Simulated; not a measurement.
# RbBr (Fm-3m): converging a phonon calculation, part 3 of 4

Aim: how dense must the meshes and how high the cutoff be for the phonons of RbBr (Fm-3m)?

DFT LDA, scalar-relativistic, plane waves, PAW; PAW set soft_1.

So far. Step 10 (Another k mesh, k-mesh 6×6×6, q mesh 2×2×2): The highest optical mode at the zone centre (no LO-TO term) is 99.2 cm⁻¹, +0.0 cm⁻¹ against the base run. Step 11 (Another k mesh, q mesh 2×2×2): The highest optical mode at the zone centre (no LO-TO term) is 99.2 cm⁻¹, +0.0 cm⁻¹ against the base run. The relaxed cell has a = 6.669 Å (conventional setting).

The database entry behind the starting cell differs from later determinations by our own check (about 0.5 % short), so it need not match the best structure at ambient conditions.

## 12. Another k mesh, k-mesh 12×12×12, q mesh 2×2×2

The k mesh is changed to 12×12×12 on a small fixed q mesh, to find the coarsest that serves.

Contents of input.yaml:

```yaml
crystal:
  lattice:
    - [0.0, 3.3344048055, 3.3344048055]
    - [3.3344048055, 0.0, 3.3344048055]
    - [3.3344048055, 3.3344048055, 0.0]
  atoms:
    - { symbol: Rb, position: [0.0, 0.0, 0.0] }
    - { symbol: Br, position: [0.5, 0.5, 0.5] }
kpoints:
  mp_grid: { grid: [12, 12, 12] }
hamiltonian:
  xc: lda
  pseudopotentials: { kind: paw, paw: { folder: soft_1 }, xc_functional: pbe }
scf:
  occupations: { method: fixed }
output:
  eigenvalues: true
phonons:
  method: dfpt
  dielectric: true
  rigid_motions: translations
  qmesh: [2, 2, 2]
  temperatures: { t_max: 1000, t_step: 50 }
  qpath:
    path:
      - [[0.0, 0.0, 0.0], [0.5, 0.0, 0.5], [0.625, 0.25, 0.625]]
      - [[0.375, 0.375, 0.75], [0.0, 0.0, 0.0], [0.5, 0.5, 0.5], [0.5, 0.25, 0.75], [0.5, 0.0, 0.5]]
    npoints: 10
```

On the command line:

```
> dft run input.yaml --threads 4 --pin off --max-ram 10240MiB --backend cpu --events-out ev --progress --plain --runs-dir out
```

Numbers of over 12 decimals in the logs are rounded to 6 here.

What it wrote:

```text
[...]
Crystal: 2 atoms, lattice volume = 74.146 Å³
Basis set: ecut = 420 eV, 1459 PW (Γ), exchange–correlation on 64×64×64 points (8 copies of the dense FFT grid, shifted against one another)
Bands: 12, of which v1, the nominal top of the filled ones, is band 8 counted from 1 (7 counted from 0)
Symmetry: 48 space group operations
k-points: 163 of 1728 (irreducible under 8 space group operations, time reversal used)
[...]
optical modes at Γ + LO–TO along q̂ = [0.0000, 1.0000, 0.0000]:
      ω (cm⁻¹)  modes    IR ((D/Å)²/amu)
         99.23      2             1.4557
        132.35      1             0.7278
  optical modes at Γ + LO–TO along q̂ = [0.0000, 0.0000, 1.0000]:
      ω (cm⁻¹)  modes    IR ((D/Å)²/amu)
         99.23      2             1.4557
        132.35      1             0.7278
--- Phonons (arbitrary-q DFPT): 3 irreducible q on the 2×2×2 mesh ---
[...]
interpolated dispersion: 63 rows × 6 modes
[...]
[key lines of the parts left out:]
SCF converged after 8 iterations
Free energy (F): -5868.152156 eV
Fermi energy:    1.542964 eV
```

Run time: 55 s. Hardware: 4 threads of Arm Neoverse V1, shared host; peak memory 1 GiB.

The highest optical mode at the zone centre (no LO-TO term) is 99.2 cm⁻¹, +0.0 cm⁻¹ against the base run.

## 13. The series together

Times are for 4 threads of Arm Neoverse V1, shared host. Results by setting:

| no. | k-mesh | lowest mode on the q mesh (acoustic modes at Γ apart) (cm⁻¹) | highest frequency on the path or at a solved wavevector (cm⁻¹) | time | memory (GiB) |
| --- | --- | --- | --- | --- | --- |
| 1 | 6×6×6 | 30.02 | 132.3 | 15 s | 0.45 |
| 2 | 8×8×8 | 30.02 | 132.4 | 20 s | 0.56 |
| 3 | 12×12×12 | 30.02 | 132.4 | 55 s | 1.0 |

The runs together. The phonon density of states by wavenumber; read off at these points; values in 1/cm⁻¹/cell:

| wavenumber (cm⁻¹) | 6×6×6 | 8×8×8 = 12×12×12 |
| --- | --- | --- |
| 1.0 | 1.0e-5 | 1.0e-5 |
| 7.0 | 3.2e-4 | 3.2e-4 |
| 13.0 | 0.00203 | 0.00203 |
| 19.0 | 0.00554 | 0.00554 |
| 27.0 | 0.0154 | 0.0154 |
| 33.0 | 0.0438 | 0.0438 |
| 39.0 | 0.0507 | 0.0507 |
| 45.0 | 0.0596 | 0.0596 |
| 51.0 | 0.0653 | 0.0653 |
| 57.0 | 0.0635 | 0.0635 |
| 63.0 | 0.0564 | 0.0564 |
| 71.0 | 0.0420 | 0.0420 |
| 77.0 | 0.0772 | 0.0772 |
| 83.0 | 0.0605 | 0.0605 |
| 89.0 | 0.0689 | 0.0689 |
| 95.0 | 0.0945 | 0.0945 |
| 101.0 | 0.184 | 0.184 |
| 103.0 | 0.219 | 0.219 |
| 107.0 | 0.0301 | 0.0301 |
| 115.0 | 0.0142 | 0.0142 |
| 121.0 | 0.00985 | 0.00985 |
| 127.0 | 0.0061 | 0.0061 |
| 133.0 | 0 | 0 |

The runs together, line C_V. Table of C_V, 6×6×6 = 8×8×8 = 12×12×12 by temperature:

| temperature (K) | C_V, 6×6×6 = 8×8×8 = 12×12×12 (J/mol-atom/K) |
| --- | --- |
| 0 | 0 |
| 50 | 16.8 |
| 100 | 22.4 |
| 150 | 23.7 |
| 200 | 24.3 |
| 250 | 24.5 |
| 300 | 24.6 |
| 350 | 24.7 |
| 400 | 24.8 |
| 450 | 24.8 |
| 500 | 24.8 |
| 550 | 24.8 |
| 600 | 24.9 |
| 650 | 24.9 |
| 700 | 24.9 |
| 750 | 24.9 |
| 800 | 24.9 |
| 850 | 24.9 |
| 900 | 24.9 |
| 950 | 24.9 |
| 1000 | 24.9 |

## 14. Another cutoff, cutoff 170 eV, q mesh 2×2×2

The cutoff is set to 170 eV on a small fixed q mesh.

input.yaml: that of step 12 with these lines changed.

```diff
@@ -9,3 +9,3 @@
 kpoints:
-  mp_grid: { grid: [12, 12, 12] }
+  mp_grid: { grid: [8, 8, 8] }
 hamiltonian:
@@ -19,4 +19,2 @@
   method: dfpt
-  dielectric: true
-  rigid_motions: translations
   qmesh: [2, 2, 2]
@@ -28 +26,3 @@
     npoints: 10
+basis:
+  ecutwfc: 170
```

What it wrote:

```text
Warning: basis.ecutwfc = 170 eV is below the records' recommended 420 eV, and the density's cutoff is lower with it unless basis.ecutrho_ratio is high enough to keep the records' density cutoff: compare with a run at a higher cutoff
[...]
Crystal: 2 atoms, lattice volume = 74.146 Å³
Basis set: ecut = 170 eV, 339 PW (Γ), exchange–correlation on 48×48×48 points (8 copies of the dense FFT grid, shifted against one another)
Bands: 12, of which v1, the nominal top of the filled ones, is band 8 counted from 1 (7 counted from 0)
Symmetry: 48 space group operations
k-points: 29 of 512
[...]
SCF iter   1: F=—  HF=-5866.675201 eV  |F-HF|=—  |Δ(HF+E_count)|=         —  Δρ=3.22e-2  dr2=1.37e0  ethr=3.10e-3  ⟨swp⟩=4.9  Hψ=1761  notcnv=0  defer=37
[...]
SCF iter   9: F=-5866.098235 eV  HF=-5866.098235 eV  |F-HF|=1.82e-12  |Δ(HF+E_count)|=  1.09e-11  Δρ=1.06e-8  dr2=7.23e-14  ethr=1.00e-12  ⟨swp⟩=6.2  Hψ=1671  notcnv=0
SCF 1 converged in 9 iterations: F = -5866.098235 eV  dr2 = 7.23e-14
[...]
k-points: 59 of 512 (irreducible under 8 space group operations, time reversal used)
[...]
SCF iter   3: F=-5866.098235 eV  HF=-5866.098235 eV  |F-HF|=7.00e-11  |Δ(HF+E_count)|=  1.24e-10  Δρ=2.92e-7  dr2=9.51e-11  ethr=1.00e-12  ⟨swp⟩=4.3  Hψ=3057  notcnv=0
SCF 2 converged in 3 iterations: F = -5866.098235 eV  dr2 = 9.51e-11
[...]
SCF converged after 9 iterations
Free energy (F): -5866.098235 eV
[...]
Internal energy: -5866.098235 eV  (E = F + TS)
E sigma→0 (E₀):  -5866.098235 eV
Fermi energy:    1.497652 eV
[...]
--- Band table (eV; the first three rows and the last of 29) ---
  k-point 0: bands = [... 4 lower, -6.7538, 1.4977, 1.4977, 1.4977, 5.8673, 8.6214, 8.6214, 8.6214]
  k-point 1: bands = [... 4 lower, -6.7585, 1.2606, 1.4210, 1.4210, 6.2683, 8.5080, 8.8225, 8.8225]
  k-point 2: bands = [... 4 lower, -6.7181, 0.7993, 1.2558, 1.2558, 7.2062, 8.4884, 9.4096, 9.4096]
  k-point 28: bands = [... 4 lower, -6.7344, 0.8794, 1.1082, 1.1082, 8.4230, 8.4230, 9.8543, 10.4219]
[...]
ASR residual: 3.712e-5 → 0.000e0 eV/Å²; symmetrization residual: 4.757e-6 eV/Å²
  ASR residual per site (eV/Å²): 3.71e-5 1.02e-5
  Γ frequencies (cm⁻¹): 0.00 0.00 0.00 105.33 105.33 105.33
  Unit cell's response to a homogeneous field, on a k mesh of 8×8×8: 1 representative field direction (Σ response iterations 7)
  ε∞ (high-frequency dielectric tensor):
        2.680443    -0.000000    -0.000000
        0.000000     2.680443    -0.000000
        0.000000     0.000000     2.680443
  ε⁰ (static dielectric tensor): not given — the deck does not say what the cell's rigid motions are, and on a molecule in a box or a wire the rigid rotations would enter the sum over the modes at Γ. For a crystal or a slab, whose only rigid motions are the translations, set phonons.rigid_motions: translations.
  Born effective charges Z* (e; rows j = field, columns β = displacement):
    site 0:
         1.14828    0.00000   -0.00000
        -0.00000    1.14828   -0.00000
        -0.00000   -0.00000    1.14828
    site 1:
        -1.14828   -0.00000    0.00000
         0.00000   -1.14828    0.00000
         0.00000    0.00000   -1.14828
  Z* charge neutrality: 3.807e-5 e pre-enforcement
[...]
optical modes at Γ without the LO–TO term, one row a degenerate level:
      ω (cm⁻¹)  modes    IR ((D/Å)²/amu)
        105.33      3             2.2099
  optical modes at Γ + LO–TO along q̂ = [1.0000, 0.0000, 0.0000]:
      ω (cm⁻¹)  modes    IR ((D/Å)²/amu)
        105.33      2             1.4733
        137.84      1             0.7366
  optical modes at Γ + LO–TO along q̂ = [0.0000, 1.0000, 0.0000]:
      ω (cm⁻¹)  modes    IR ((D/Å)²/amu)
        105.33      2             1.4733
        137.84      1             0.7366
  optical modes at Γ + LO–TO along q̂ = [0.0000, 0.0000, 1.0000]:
      ω (cm⁻¹)  modes    IR ((D/Å)²/amu)
        105.33      2             1.4733
        137.84      1             0.7366
--- Phonons (arbitrary-q DFPT): 3 irreducible q on the 2×2×2 mesh ---
[...]
interpolated dispersion: 63 rows × 6 modes
[...]
```

It took 8.1 s on 4 threads; peak memory 0.39 GiB.

The run finished; it serves as a test, and its numbers are not taken as the result.

## 15. Another cutoff, cutoff 230 eV, q mesh 2×2×2

The cutoff is set to 230 eV on a small fixed q mesh.

input.yaml: that of step 14 with these lines changed.

```diff
@@ -27,2 +27,2 @@
 basis:
-  ecutwfc: 170
+  ecutwfc: 230
```

What it wrote:

```text
[...]
Crystal: 2 atoms, lattice volume = 74.146 Å³
Basis set: ecut = 230 eV, 609 PW (Γ), exchange–correlation on 48×48×48 points (8 copies of the dense FFT grid, shifted against one another)
Bands: 12, of which v1, the nominal top of the filled ones, is band 8 counted from 1 (7 counted from 0)
Symmetry: 48 space group operations
k-points: 29 of 512
[...]
SCF iter   1: F=—  HF=-5868.365797 eV  |F-HF|=—  |Δ(HF+E_count)|=         —  Δρ=3.05e-2  dr2=1.35e0  ethr=3.10e-3  ⟨swp⟩=5.0  Hψ=1802  notcnv=0  defer=42
[...]
SCF iter   8: F=-5867.783501 eV  HF=-5867.783501 eV  |F-HF|=5.46e-12  |Δ(HF+E_count)|=  1.43e-10  Δρ=9.05e-8  dr2=6.76e-12  ethr=1.00e-12  ⟨swp⟩=7.1  Hψ=2222  notcnv=0
SCF 1 converged in 8 iterations: F = -5867.783501 eV  dr2 = 6.76e-12
[...]
k-points: 59 of 512 (irreducible under 8 space group operations, time reversal used)
[...]
SCF iter   3: F=-5867.783501 eV  HF=-5867.783501 eV  |F-HF|=1.09e-11  |Δ(HF+E_count)|=  2.09e-11  Δρ=1.01e-7  dr2=1.26e-11  ethr=1.00e-12  ⟨swp⟩=1.0  Hψ=1652  notcnv=0
SCF 2 converged in 3 iterations: F = -5867.783501 eV  dr2 = 1.26e-11
[...]
SCF converged after 8 iterations
Free energy (F): -5867.783501 eV
[...]
Internal energy: -5867.783501 eV  (E = F + TS)
E sigma→0 (E₀):  -5867.783501 eV
Fermi energy:    1.529619 eV
[...]
--- Band table (eV; the first three rows and the last of 29) ---
  k-point 0: bands = [... 4 lower, -6.7373, 1.5296, 1.5296, 1.5296, 5.7262, 8.5942, 8.5942, 8.5942]
  k-point 1: bands = [... 4 lower, -6.7247, 1.2965, 1.4575, 1.4575, 6.1628, 8.4845, 8.7985, 8.7985]
  k-point 2: bands = [... 4 lower, -6.6966, 0.8352, 1.2909, 1.2909, 7.1255, 8.4720, 9.3850, 9.3850]
  k-point 28: bands = [... 4 lower, -6.7059, 0.9185, 1.1488, 1.1488, 8.4039, 8.4039, 9.8558, 10.2832]
[...]
ASR residual: 2.899e-4 → 0.000e0 eV/Å²; symmetrization residual: 9.942e-6 eV/Å²
  ASR residual per site (eV/Å²): 2.90e-4 5.53e-5
  Γ frequencies (cm⁻¹): 0.00 0.00 0.00 98.04 98.04 98.04
[...]
ε∞ (high-frequency dielectric tensor):
        2.718338    -0.000000    -0.000000
        0.000000     2.718338    -0.000000
       -0.000000     0.000000     2.718338
[...]
Born effective charges Z* (e; rows j = field, columns β = displacement):
    site 0:
         1.14116    0.00000   -0.00000
         0.00000    1.14116    0.00000
         0.00000   -0.00000    1.14116
    site 1:
        -1.14116   -0.00000    0.00000
         0.00000   -1.14116   -0.00000
         0.00000    0.00000   -1.14116
  Z* charge neutrality: 5.714e-5 e pre-enforcement
[...]
optical modes at Γ without the LO–TO term, one row a degenerate level:
      ω (cm⁻¹)  modes    IR ((D/Å)²/amu)
         98.04      3             2.1826
  optical modes at Γ + LO–TO along q̂ = [1.0000, 0.0000, 0.0000]:
      ω (cm⁻¹)  modes    IR ((D/Å)²/amu)
         98.04      2             1.4551
        131.57      1             0.7275
  optical modes at Γ + LO–TO along q̂ = [0.0000, 1.0000, 0.0000]:
      ω (cm⁻¹)  modes    IR ((D/Å)²/amu)
         98.04      2             1.4551
        131.57      1             0.7275
  optical modes at Γ + LO–TO along q̂ = [0.0000, 0.0000, 1.0000]:
      ω (cm⁻¹)  modes    IR ((D/Å)²/amu)
         98.04      2             1.4551
        131.57      1             0.7275
--- Phonons (arbitrary-q DFPT): 3 irreducible q on the 2×2×2 mesh ---
[...]
interpolated dispersion: 63 rows × 6 modes
[...]
```

The job ended after 8.7 s (4 threads; peak memory 0.47 GiB; 30 s of CPU time).

The run finished; it serves as a test, and its numbers are not taken as the result.

(Continued in part 4 of 4.)

[Logs are printed without paths, hosts, clocks, repeated set-up lines and the standing remarks that a program may print on its own settings, such as how far it seeks lower states.]

[Hosts, paths, dates, database ids (printed as entryN), source tags and the programs' standing remarks are cut or masked in the printed files.]
